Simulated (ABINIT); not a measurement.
# How Ba2HN absorbs and reflects light

Aim: the dielectric function of Ba2HN, and the optical constants that follow from it.

Calculated with ABINIT 10.8.3; DFT, PBE, plane waves with norm-conserving potentials (PseudoDojo 0.4.1), scalar-relativistic, independent-particle linear optical response without local fields.

## (1) Set-up

It takes space group R-3m (No. 166, trigonal). Conventional cell: a = 4.026 Å, b = 4.026 Å, c = 20.493 Å, α = 90.00°, β = 90.00°, γ = 120.00°. Ba has 3 N at 2.77 Å and 3 H at 3.01 Å nearest. Nearest to N lie 6 Ba at 2.77 Å. Nearest to H lie 6 Ba at 3.01 Å. Farther neighbours and most contacts between anions are not listed.

## (2) Ground state, bands and velocity matrix elements

The self-consistent density comes first; it also tells whether there is a gap, which decides the occupations and the need for a Drude term.

This step: DFT, PBE, plane waves with norm-conserving potentials (PseudoDojo 0.4.1), scalar-relativistic, ground state, bands at fixed density and velocity matrix elements (ABINIT 10.8.3).

Input file run.abi:

```
# ground state, bands on a dense mesh, and the derivatives d/dk of the wave functions
ndtset 3

ngkpt1 7 7 7
shiftk1 0.0 0.0 0.0
tolvrs1 1.0d-12
nband1 17
prtden1 1

iscf2 -2
getden2 1
ngkpt2 10 10 10
shiftk2 0.0 0.0 0.0
kptopt2 1
nband2 43
nbdbuf2 4
tolwfr2 1.0d-14

optdriver3 8
wfk_task3 "wfk_ddk"
prtevk3 1
getwfk3 2
getden3 1
iscf3 -2
ngkpt3 10 10 10
shiftk3 0.0 0.0 0.0
kptopt3 1
nband3 43

nshiftk 1
occopt 3
tsmear 0.001837
ecut 45.0
nstep 80
iomode 3
chksymbreak 0
chkprim 0
chksymtnons 0
acell 3*1.0 Angstrom
rprim
  2.013000000000 1.162206091900 6.831000000000
  -2.013000000000 1.162206091900 6.831000000000
  0.000000000000 -2.324412183800 6.831000000000
natom 4
ntypat 3
znucl 56 7 1
typat 1 1 2 3
xred
  0.759960000000 0.759960000000 0.759960000000
  0.240040000000 0.240040000000 0.240040000000
  0.500000000000 0.500000000000 0.500000000000
  0.000000000000 0.000000000000 0.000000000000
pseudos "Ba.upf, N.upf, H.upf"
```

On the command line:

```
mpirun -n 4 abinit run.abi
```

Numbers of over 12 decimals in the logs are rounded to 6 here.

Output:

```text
DATASET    1 : space group R-3 m (#166); Bravais hR (rhombohedral)
 DATASET    2 : space group R-3 m (#166); Bravais hR (rhombohedral)
 DATASET    3 : space group R-3 m (#166); Bravais hR (rhombohedral)
            ngfft          90      90      90
                         0.03499    0.03499    0.03499    0.01749    0.01749    0.03499
                         0.03499    0.01749    0.01749    0.01749    0.00583    0.01749
                         0.01749    0.01749    0.01749    0.01749    0.01749    0.03499
                         0.03499    0.03499    0.03499    0.01749    0.03499    0.03499
                         0.03499    0.01749    0.03499    0.01749    0.00583    0.01749
                         0.01749    0.01749    0.01749    0.03499    0.03499    0.01749
                         0.00600    0.01200    0.01200    0.01200    0.01200    0.01200
                         0.01200    0.01200    0.00600    0.00600    0.01200    0.01200
                         0.01200    0.01200    0.01200    0.00600    0.00600    0.01200
                         0.01200    0.01200    0.00600    0.00600    0.01200    0.00600
                         0.00300    0.00200    0.00600    0.00600    0.00600    0.00600
                         0.00600    0.00600    0.00600    0.00600    0.00600    0.01200
                         0.01200    0.01200    0.01200    0.01200    0.01200    0.01200
                         0.00600    0.01200    0.01200    0.01200    0.01200    0.01200
                         0.01200    0.01200    0.00600    0.00600    0.01200    0.01200
                         0.01200    0.01200    0.01200    0.00600    0.00600    0.01200
[...]
== DATASET  1 ==================================================================
 Real(R)+Recip(G) space primitive vectors, cartesian coordinates (Bohr,Bohr^-1):
 R(1)=  3.8040187  2.1962512 12.9087192  G(1)=  0.1314399  0.0758869  0.0258223
 R(2)= -3.8040187  2.1962512 12.9087192  G(2)= -0.1314399  0.0758869  0.0258223
 R(3)=  0.0000000 -4.3925024 12.9087192  G(3)=  0.0000000 -0.1517738  0.0258223
 Unit cell volume ucvol=  6.4708161E+02 bohr^3
 Angles (23,13,12)=  3.23983589E+01  3.23983589E+01  3.23983589E+01 degrees
 getcut: wavevector=  0.0000  0.0000  0.0000  ngfft=  90  90  90
     iter   Etot(hartree)      deltaE(h)  residm     vres2
 ETOT  1  -66.646248895998    -6.665E+01 4.898E-02 3.015E+04
 ETOT  2  -65.585226120626     1.061E+00 3.191E-02 6.218E+04
 ETOT  3  -67.100239344190    -1.515E+00 1.160E-02 6.858E+03
 ETOT  4  -67.198514364032    -9.828E-02 8.643E-03 1.269E+03
 ETOT  5  -67.196020865850     2.493E-03 2.745E-03 7.473E+02
 ETOT  6  -67.207869531775    -1.185E-02 1.274E-03 6.179E+01
 ETOT  7  -67.208711363383    -8.418E-04 1.290E-03 8.095E-01
 ETOT  8  -67.208742316647    -3.095E-05 4.329E-04 1.537E-01
 ETOT  9  -67.208744099781    -1.783E-06 3.449E-04 8.971E-02
 ETOT 10  -67.208745205300    -1.106E-06 1.190E-04 1.533E-04
 ETOT 11  -67.208745206674    -1.374E-09 7.439E-05 4.485E-05
 ETOT 12  -67.208745207665    -9.906E-10 2.805E-05 1.293E-06
 ETOT 13  -67.208745207687    -2.234E-11 5.598E-05 2.081E-08
 ETOT 14  -67.208745207691    -4.050E-12 8.112E-06 6.946E-11
 ETOT 15  -67.208745207688     2.970E-12 4.050E-05 6.531E-12
 ETOT 16  -67.208745207686     2.373E-12 5.780E-06 5.409E-13
 At SCF step   16       vres2   =  5.41E-13 < tolvrs=  1.00E-12 =>converged.
 Cartesian components of stress tensor (hartree/bohr^3)
  sigma(1 1)= -2.21251444E-05  sigma(3 2)=  0.00000000E+00
  sigma(2 2)= -2.21251445E-05  sigma(3 1)=  0.00000000E+00
  sigma(3 3)= -3.24718643E-05  sigma(2 1)=  0.00000000E+00
 Mean square residual over all n,k,spin=   22.344E-09; max=  57.796E-07
 Fermi (or HOMO) energy (hartree) =   0.21890   Average Vxc (hartree)=  -0.33103
 Eigenvalues (hartree) for nkpt=  44  k points:
 kpt#   1, nband= 17, wtk=  0.00292, kpt=  0.0000  0.0000  0.0000 (reduced coord)
  -0.79584   -0.78949   -0.29797   -0.23634   -0.23634   -0.23327   -0.23176   -0.23176
  -0.16978    0.08978    0.14240    0.17382    0.17382    0.31846    0.31875    0.32793
   2.00000    2.00000    2.00000    2.00000    2.00000    2.00000    2.00000    2.00000
   2.00000    2.00000    2.00000    2.00000    2.00000    0.00000    0.00000    0.00000
kinetic             :  2.04959272382779E+01
hartree             :  1.14522266658082E+01
xc                  : -1.67869164555032E+01
Ewald energy        : -5.03801996732475E+01
psp_core            :  2.37364328518841E+00
local_psp           : -4.03006599515860E+01
non_local_psp       :  5.93723373316316E+00
internal            : -6.72087451578990E+01
'-kT*entropy'       : -4.97866047036267E-08
total_energy        : -6.72087452076856E+01
total_energy_eV     : -1.82884312495406E+03
 Cartesian components of stress tensor (hartree/bohr^3)
  sigma(1 1)= -2.21251444E-05  sigma(3 2)=  0.00000000E+00
  sigma(2 2)= -2.21251445E-05  sigma(3 1)=  0.00000000E+00
  sigma(3 3)= -3.24718643E-05  sigma(2 1)=  0.00000000E+00
-Cartesian components of stress tensor (GPa)         [Pressure=  7.5241E-01 GPa]
== DATASET  2 ==================================================================
 Real(R)+Recip(G) space primitive vectors, cartesian coordinates (Bohr,Bohr^-1):
 R(1)=  3.8040187  2.1962512 12.9087192  G(1)=  0.1314399  0.0758869  0.0258223
 R(2)= -3.8040187  2.1962512 12.9087192  G(2)= -0.1314399  0.0758869  0.0258223
 R(3)=  0.0000000 -4.3925024 12.9087192  G(3)=  0.0000000 -0.1517738  0.0258223
 Unit cell volume ucvol=  6.4708161E+02 bohr^3
 Angles (23,13,12)=  3.23983589E+01  3.23983589E+01  3.23983589E+01 degrees
 getcut: wavevector=  0.0000  0.0000  0.0000  ngfft=  90  90  90
 Mean square residual over all n,k,spin=   46.386E-16; max=  99.933E-16
 Eigenvalues (hartree) for nkpt= 116  k points:
 kpt#   1, nband= 43, wtk=  0.00100, kpt=  0.0000  0.0000  0.0000 (reduced coord)
  -0.79584   -0.78949   -0.29797   -0.23634   -0.23634   -0.23327   -0.23176   -0.23176
  -0.16978    0.08978    0.14240    0.17382    0.17382    0.31846    0.31875    0.32793
   0.32793    0.36504    0.38997    0.38997    0.40134    0.40134    0.44288    0.46424
   0.47511    0.47511    0.53676    0.61047    0.61047    0.66968    0.66968    0.71967
   0.72846    0.84504    0.85169    0.85257    0.85257    0.94332    0.94332    0.96179
== DATASET  3 ==================================================================
            ngfft          90      90      90
[...]
0.01200    0.01200    0.01200    0.01200    0.01200    0.01200
                         0.00600    0.01200    0.01200    0.01200    0.01200    0.01200
                         0.01200    0.01200    0.00600    0.00600    0.01200    0.01200
                         0.01200    0.01200    0.01200    0.00600    0.00600    0.01200
                         0.01200    0.01200    0.00600    0.00600    0.01200    0.00600
                         0.00300    0.00200    0.00600    0.00600    0.00600    0.00600
                         0.00600    0.00600    0.00600    0.00600    0.00600    0.01200
                         0.01200    0.01200    0.01200    0.01200    0.01200    0.01200
[shortened to cell, iterations, levels, energies and stress; the echo of variables, forces, comments, warnings and credits are left out]
```

Run time: 23 min. Hardware: 4 MPI ranks of Intel Xeon at 2.70GHz, shared host; peak memory 0.4 GiB.

Read-outs, printed or worked out from the files:

| Quantity | Value |
| --- | --- |
| total energy | -67.21 Ha |
| gap on the k-mesh | 1.081 eV |
| direct gap on the mesh | 1.367 eV |

There is a gap, 1.08 eV on this mesh (points off the mesh can give less), so no carriers' term is needed.

## (3) Optical response

The spectrum is a sum over vertical transitions between filled and empty bands at the fixed density, so many empty bands are needed.

This step: DFT, PBE, plane waves with norm-conserving potentials (PseudoDojo 0.4.1), scalar-relativistic, independent-particle linear optical response without local fields (ABINIT 10.8.3).

Input file optic.abi:

```
&FILES
 ddkfile_1 = 'runo_DS3_1_EVK.nc',
 ddkfile_2 = 'runo_DS3_2_EVK.nc',
 ddkfile_3 = 'runo_DS3_3_EVK.nc',
 wfkfile = 'runo_DS2_WFK.nc'
/
&PARAMETERS
 broadening = 0.001470,
 domega = 0.0014700,
 maxomega = 0.58799,
 scissor = 0.0,
 tolerance = 0.002,
 nband_sum = 39
/
&COMPUTATIONS
 num_lin_comp = 2,
 lin_comp = 11, 33,
 num_nonlin_comp = 0,
 num_linel_comp = 0,
 num_nonlin2_comp = 0
/
```

On the command line:

```
optic optic.abi
```

Output:

```text

 OPTIC has originally been developed by
 S. Sharma, J. K. Dewhurst and C. Ambrosch-Draxl, Phys. Rev. B 67, 165332 (2003), and
 S. Sharma and C. Ambrosch-Draxl, Physica Scripta T 109 (2004).

 rprimd(bohr)      =   3.80402   2.19625  12.90872
                      -3.80402   2.19625  12.90872
                       0.00000  -4.39250  12.90872
 natom             =       4
 nkpt,mband        =     116      43
 ecut              =  45.00000 Ha
 newocc: new Fermi energy is       0.218684 , with nelect=     26.000000, Number of bisection calls: 24
 Fermi level: 5.9507  (eV)

 fermie            =   0.21868 Ha   5.95068 eV
 Scissor shift     =   0.00000 Ha
 Tolerance on closeness to singularities     =   0.00200 Ha
 Smearing factor      =   0.00147 Ha
 Will use the antiresonant approximation (meaning that the antiresonant terms are neglected)
 Will not perform the bands decomposition
 linear coeffs to be calculated :
 11 33
 non-linear coeffs to be calculated :

 electronic part of electro-optic coeffs to be calculated :

 non-linear coeffs (V2) to be calculated :

 linear optic matrix elements will be printed :0
 optic : Call pmat2cart
 No scissor shift to be applied. Returning to main optic routine.
 optic : Call linopt
  linopt            1           1
 calculated the component:           1           1   of dielectric function
  with broadening:         (0.000000,1.46999999999999995E-003)
 and scissors shift:   0.000000
 energy window:   47.324941      eV   1.739160      Ha
  linopt            3           3
 calculated the component:           3           3   of dielectric function
  with broadening:         (0.000000,1.46999999999999995E-003)
 and scissors shift:   0.000000
 energy window:   47.324941      eV   1.739160      Ha
 optic : Call nlinopt
 optic : Call linelop
 optic : Call nonlinopt

================================================================================

 Calculation completed.
-
program: optic
version: 10.8.3
start_datetime:
end_datetime:
overall_cpu_time:           0.8
overall_wall_time:           0.8
mpi_procs: 1
omp_threads: 1
...
```

The job ended after 1.5 s (1 thread; peak memory 0.07 GiB).

This step gave:

| Quantity | Value |
| --- | --- |
| electronic dielectric constant ε∞, mean over x, y and z (by symmetry where fewer were run) | 7.282 |
| centre of weight of the strongest loss peak in the window | 9.784 eV |

The Im ε has structure finer than the step of the table below, so its rows give means over 0.5 eV, whole bins alone (the curve runs from 0.0400 to 15.9 eV). Peaks (eV: height): E ∥ x 2.00: 4.91, 2.32: 7.77, 2.64: 7.27, 3.00: 7.94, 3.52: 7.27, 3.88: 6.80, 4.80: 7.32; E ∥ z 2.32: 16.3, 3.28: 7.99, 6.32: 6.45, 6.92: 6.18, 14.32: 3.59.

Sum at mesh points, not converged in k; values under the direct gap are tails of Lorentzian lines. Table of Im ε by photon energy; means over each step:

```
photon energy (eV)   E ∥ x   E ∥ z
               0.5  0.0280  0.0280
               1.0  0.0913  0.0901
               1.5    1.30   0.867
               2.0    3.91    3.69
               2.5    6.76    10.3
               3.0    6.83    6.39
               3.5    5.52    5.43
               4.0    5.43    2.98
               4.5    5.00    2.69
               5.0    6.14    3.49
               5.5    4.78    4.26
               6.0    4.38    5.41
               6.5    3.34    5.26
               7.0    3.23    5.49
               7.5    3.24    4.77
               8.0    2.67    2.85
               8.5    2.08    1.25
               9.0    1.59   0.840
               9.5    1.16   0.902
              10.0    1.10   0.979
              10.5   0.949   0.682
              11.0   0.671   0.420
              11.5   0.810   0.560
              12.0   0.989   0.797
              12.5   0.952    1.25
              13.0   0.906    1.15
              13.5    2.62    1.89
              14.0    2.90    2.64
              14.5    2.09    3.03
              15.0    2.04    2.16
              15.5    2.52    1.67
```

The reflectivity at normal incidence has structure finer than the step of the table below, so its rows give means over 0.5 eV, whole bins alone (the curve runs from 0.0400 to 15.9 eV). Peaks (eV: height): E ∥ x 2.32: 33.0, 3.00: 32.0, 3.52: 30.3, 3.92: 29.6, 4.92: 33.1, 5.88: 29.4, 6.36: 29.6; E ∥ z 2.32: 45.0, 3.32: 33.9, 6.32: 30.9, 7.04: 35.3, 8.56: 51.0, 9.24: 16.5, 14.40: 20.6.

Sum at mesh points, not converged in k. Reflectivity at normal incidence against photon energy; means over each step:

```
photon energy (eV)  E ∥ x (%)  E ∥ z (%)
               0.5       21.6       21.5
               1.0       23.1       23.0
               1.5       26.7       26.0
               2.0       29.5       32.6
               2.5       30.3       37.1
               3.0       29.5       28.1
               3.5       25.5       27.9
               4.0       25.5       15.9
               4.5       23.6       15.0
               5.0       29.9       18.6
               5.5       26.0       21.3
               6.0       26.2       25.3
               6.5       24.4       26.8
               7.0       20.7       31.5
               7.5       23.0       36.4
               8.0       22.4       41.5
               8.5       23.4       45.6
               9.0       18.7       19.3
               9.5       12.6       8.67
              10.0       8.18       9.46
              10.5       5.60       3.83
              11.0       2.58       1.27
              11.5       3.25       2.68
              12.0       4.51       4.44
              12.5       4.37       6.42
              13.0       6.28       6.26
              13.5       14.6       10.5
              14.0       17.4       13.9
              14.5       13.5       19.2
              15.0       11.0       14.6
              15.5       16.4       10.9
```

The loss function −Im 1/ε at q → 0 has structure finer than the step of the table below, so its rows give means over 0.5 eV, whole bins alone (the curve runs from 0.0400 to 15.9 eV). Peaks (eV: height): E ∥ x 6.56: 0.393, 9.28: 0.819, 9.64: 0.995, 10.04: 0.841, 10.68: 0.772, 14.68: 0.507; E ∥ z 8.88: 1.42, 9.28: 1.14, 10.04: 1.13, 10.64: 0.828, 15.40: 0.551.

Sum at mesh points, not converged in k; values under the direct gap are tails of Lorentzian lines. Table of loss function −Im 1/ε at q → 0 by energy loss; means over each step:

```
energy loss (eV)    E ∥ x    E ∥ z
             0.5   5.0e-4   5.0e-4
             1.0  0.00135  0.00134
             1.5   0.0130  0.00945
             2.0   0.0320   0.0182
             2.5   0.0683   0.0846
             3.0   0.0936    0.113
             3.5    0.120    0.186
             4.0    0.143    0.226
             4.5    0.127    0.150
             5.0    0.155    0.130
             5.5    0.198    0.126
             6.0    0.224    0.141
             6.5    0.302    0.176
             7.0    0.294    0.182
             7.5    0.303    0.195
             8.0    0.375    0.258
             8.5    0.480    0.456
             9.0    0.637     1.11
             9.5    0.804    0.894
            10.0    0.712    0.873
            10.5    0.653    0.689
            11.0    0.455    0.360
            11.5    0.295    0.179
            12.0    0.263    0.174
            12.5    0.261    0.227
            13.0    0.139    0.203
            13.5    0.167    0.186
            14.0    0.311    0.222
            14.5    0.416    0.311
            15.0    0.336    0.419
            15.5    0.362    0.467
```

Optical constants at common wavelengths, from n + ik = √ε:

```
wavelength (nm)   n x    k x  R (%) x   1/α x   n z    k z  R (%) z   1/α z
           1064  2.91  0.022     23.9  3.8 µm  2.90  0.022     23.8  3.9 µm
            633  3.39  0.639     31.1   79 nm  3.46  0.382     30.9  132 nm
            532  3.15  1.220     32.7   35 nm  3.61  2.165     44.5   20 nm
            450  2.70  1.110     27.6   32 nm  2.14  1.282     25.6   28 nm
            308  2.00  1.457     28.1   17 nm  1.69  0.887     15.8   28 nm
            248  1.97  1.514     29.1   13 nm  2.30  0.720     19.3   27 nm
            193  1.26  1.411     29.0   11 nm  1.75  1.532     29.4   10 nm
```

Below the direct gap, k and the depth come from the tails of the Lorentzian lines, not from transitions.

Rows near the edge hang on the gap, which this functional as a rule makes too small, and phonon-assisted absorption is left out.

## (4) Results

```json
{
 "electronic dielectric constant ε∞, mean over x, y and z (by symmetry where fewer were run) (independent particles)": "7.28",
 "centre of weight of the strongest loss peak in the window, first axis": "9.78 eV"
}
```

At this level (PBE, independent particles) Ba2HN has a mean ε∞ = 7.28 and n = 2.78 at 1550 nm (E ∥ x). On the mesh the gap is 1.08 eV and the least direct gap 1.37 eV, so on this mesh the band edges lie at different points. The static values by axis are 7.29 (x), 7.26 (z). Excitons and phonon-assisted transitions are missing, and so are local fields; PBE gaps are as a rule too small, which pulls the onset down and ε∞ up. Spin-orbit coupling is left out although heavy atoms are present. The sum runs over mesh points 0.18 Å⁻¹ apart with no interpolation, so peaks are partly noise of the mesh and static values carry its error.

[Logs are printed without paths, hosts, clocks, repeated set-up lines and the standing remarks that a program may print on its own settings, such as how far it seeks lower states.]

[Hosts, paths, dates, database ids (printed as entryN), source tags and the programs' standing remarks are cut or masked in the printed files.]
